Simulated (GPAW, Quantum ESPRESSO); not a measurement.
Consider Ca3GeO (Pm-3m).

```xyz
5
Lattice="4.7280 0.0000 0.0000 0.0000 4.7280 0.0000 0.0000 0.0000 4.7280" Properties=species:S:1:pos:R:3 pbc="T T T"
Ge    0.0000    0.0000    0.0000
Ca    2.3640    0.0000    2.3640
Ca    0.0000    2.3640    2.3640
Ca    2.3640    2.3640    0.0000
O     2.3640    2.3640    2.3640
```

Absorber: atom 5, with 6 Ca at 2.36 Å (octahedral, site symmetry m-3m). Method: Quantum ESPRESSO XSpectra, LDA, excited-electron core hole (neutral cell), 10-atom cell with 6.7 Å between holes, 6×6×6 k points, dipole transitions, Lorentzian half width 0.3 eV up to 4 eV, rising linearly to 2.5 eV at 25 eV.

**Question.** Where do the maxima of the O K edge fall?

Main maxima up to 24 eV above the zero (height): 0.7 eV (1.79), 3.9 eV (2.73), 6.8 eV (1.11), 13.9 eV (0.86) and 21.0 eV (0.86). A K edge sees empty p states on the absorber. The total-energy difference is 535.15 eV. One term is added: -8.83 eV, since the hole is spin-paired here and a spin-polarised one costs that much less in the free atom (computed apart). The photon energy is then 526.32 eV. The functional leaves an error in such absolute values: in the free atom LDA prices this hole 4.1 eV below PBE (computed apart), and PBE is itself good to a few eV.

The O K spectrum (energy from the energy zero of the input (xe0, at the border of filled and empty states); intensity scaled to a mean of 1 over the first 20 eV; the points at xe0, where the cut of filled states can leave a spike, are interpolated):

```tsv
E (eV)	intensity
-2.0	0.07
-1.5	0.09
-1.0	0.14
-0.5	0.26
0.0	0.78
0.5	1.64
1.0	1.72
1.5	1.42
2.0	1.34
2.5	0.98
3.0	1.19
3.5	1.93
4.0	2.67
4.5	2.12
5.0	1.86
5.5	1.14
6.0	0.87
6.5	1.02
7.0	1.09
7.5	0.85
8.0	0.62
8.5	0.52
9.0	0.50
9.5	0.52
10.0	0.56
10.5	0.60
11.0	0.64
11.5	0.68
12.0	0.72
12.5	0.76
13.0	0.81
13.5	0.85
14.0	0.86
14.5	0.85
15.0	0.83
15.5	0.80
16.0	0.78
16.5	0.76
17.0	0.75
17.5	0.75
18.0	0.76
18.5	0.76
19.0	0.78
19.5	0.81
20.0	0.84
20.5	0.86
21.0	0.86
21.5	0.86
22.0	0.85
22.5	0.84
23.0	0.83
23.5	0.82
24.0	0.80
24.5	0.78
25.0	0.76
25.5	0.74
26.0	0.73
26.5	0.72
27.0	0.71
27.5	0.70
28.0	0.69
28.5	0.68
29.0	0.67
29.5	0.67
30.0	0.66
30.5	0.65
31.0	0.63
31.5	0.62
32.0	0.60
```

The unit cell's mesh shows no gap over 0.35 eV. That is right for a metallic compound; for a small-gap or correlated insulator it would be the fault of the functional or of the assumed magnetic order, and the hole would be screened too well. The structure is a published determination, not relaxed.

Run times and hardware (LDA, Ca3GeO, cutoff 50 Ry), on shared hosts:

| program | run | atoms | k-mesh | core hole | hardware | wall time |
| --- | --- | --- | --- | --- | --- | --- |
| Quantum ESPRESSO's pw.x | SCF | 5 | 6×6×6 | – | 4 MPI ranks of Arm Neoverse V1 | 22 s |
| Quantum ESPRESSO's pw.x | SCF | 10 | 5×5×5 | XCH | 4 MPI ranks of Arm Neoverse V1 | 60 s |
| Quantum ESPRESSO's xspectra.x | a stored spectrum broadened anew | 10 | 6×6×6 | XCH | 1 thread of Arm Neoverse V1 | 3 s |

Each time is that of one step. Some steps read the files of earlier runs, which need not all be listed here.

[Banner, clock and machine lines of the logs are left out without a mark of their own.]

[Logs are printed without paths, hosts, clocks, repeated set-up lines and the standing remarks that a program may print on its own settings, such as how far it seeks lower states.]

[Hosts, paths, dates, database ids (printed as entryN), source tags and the programs' standing remarks are cut or masked in the printed files.]

[Lists of maxima count a maximum above −3 eV only where it reaches 4 % of the highest in the window and stands out from its surroundings by 2 % of it (1.5 % where it reaches 55 %); shoulders and weaker maxima are passed over, and of the rest the first, up to two pre-edge ones and the few strongest are named.]

[This study's Quantum ESPRESSO runs used version 7.5.]
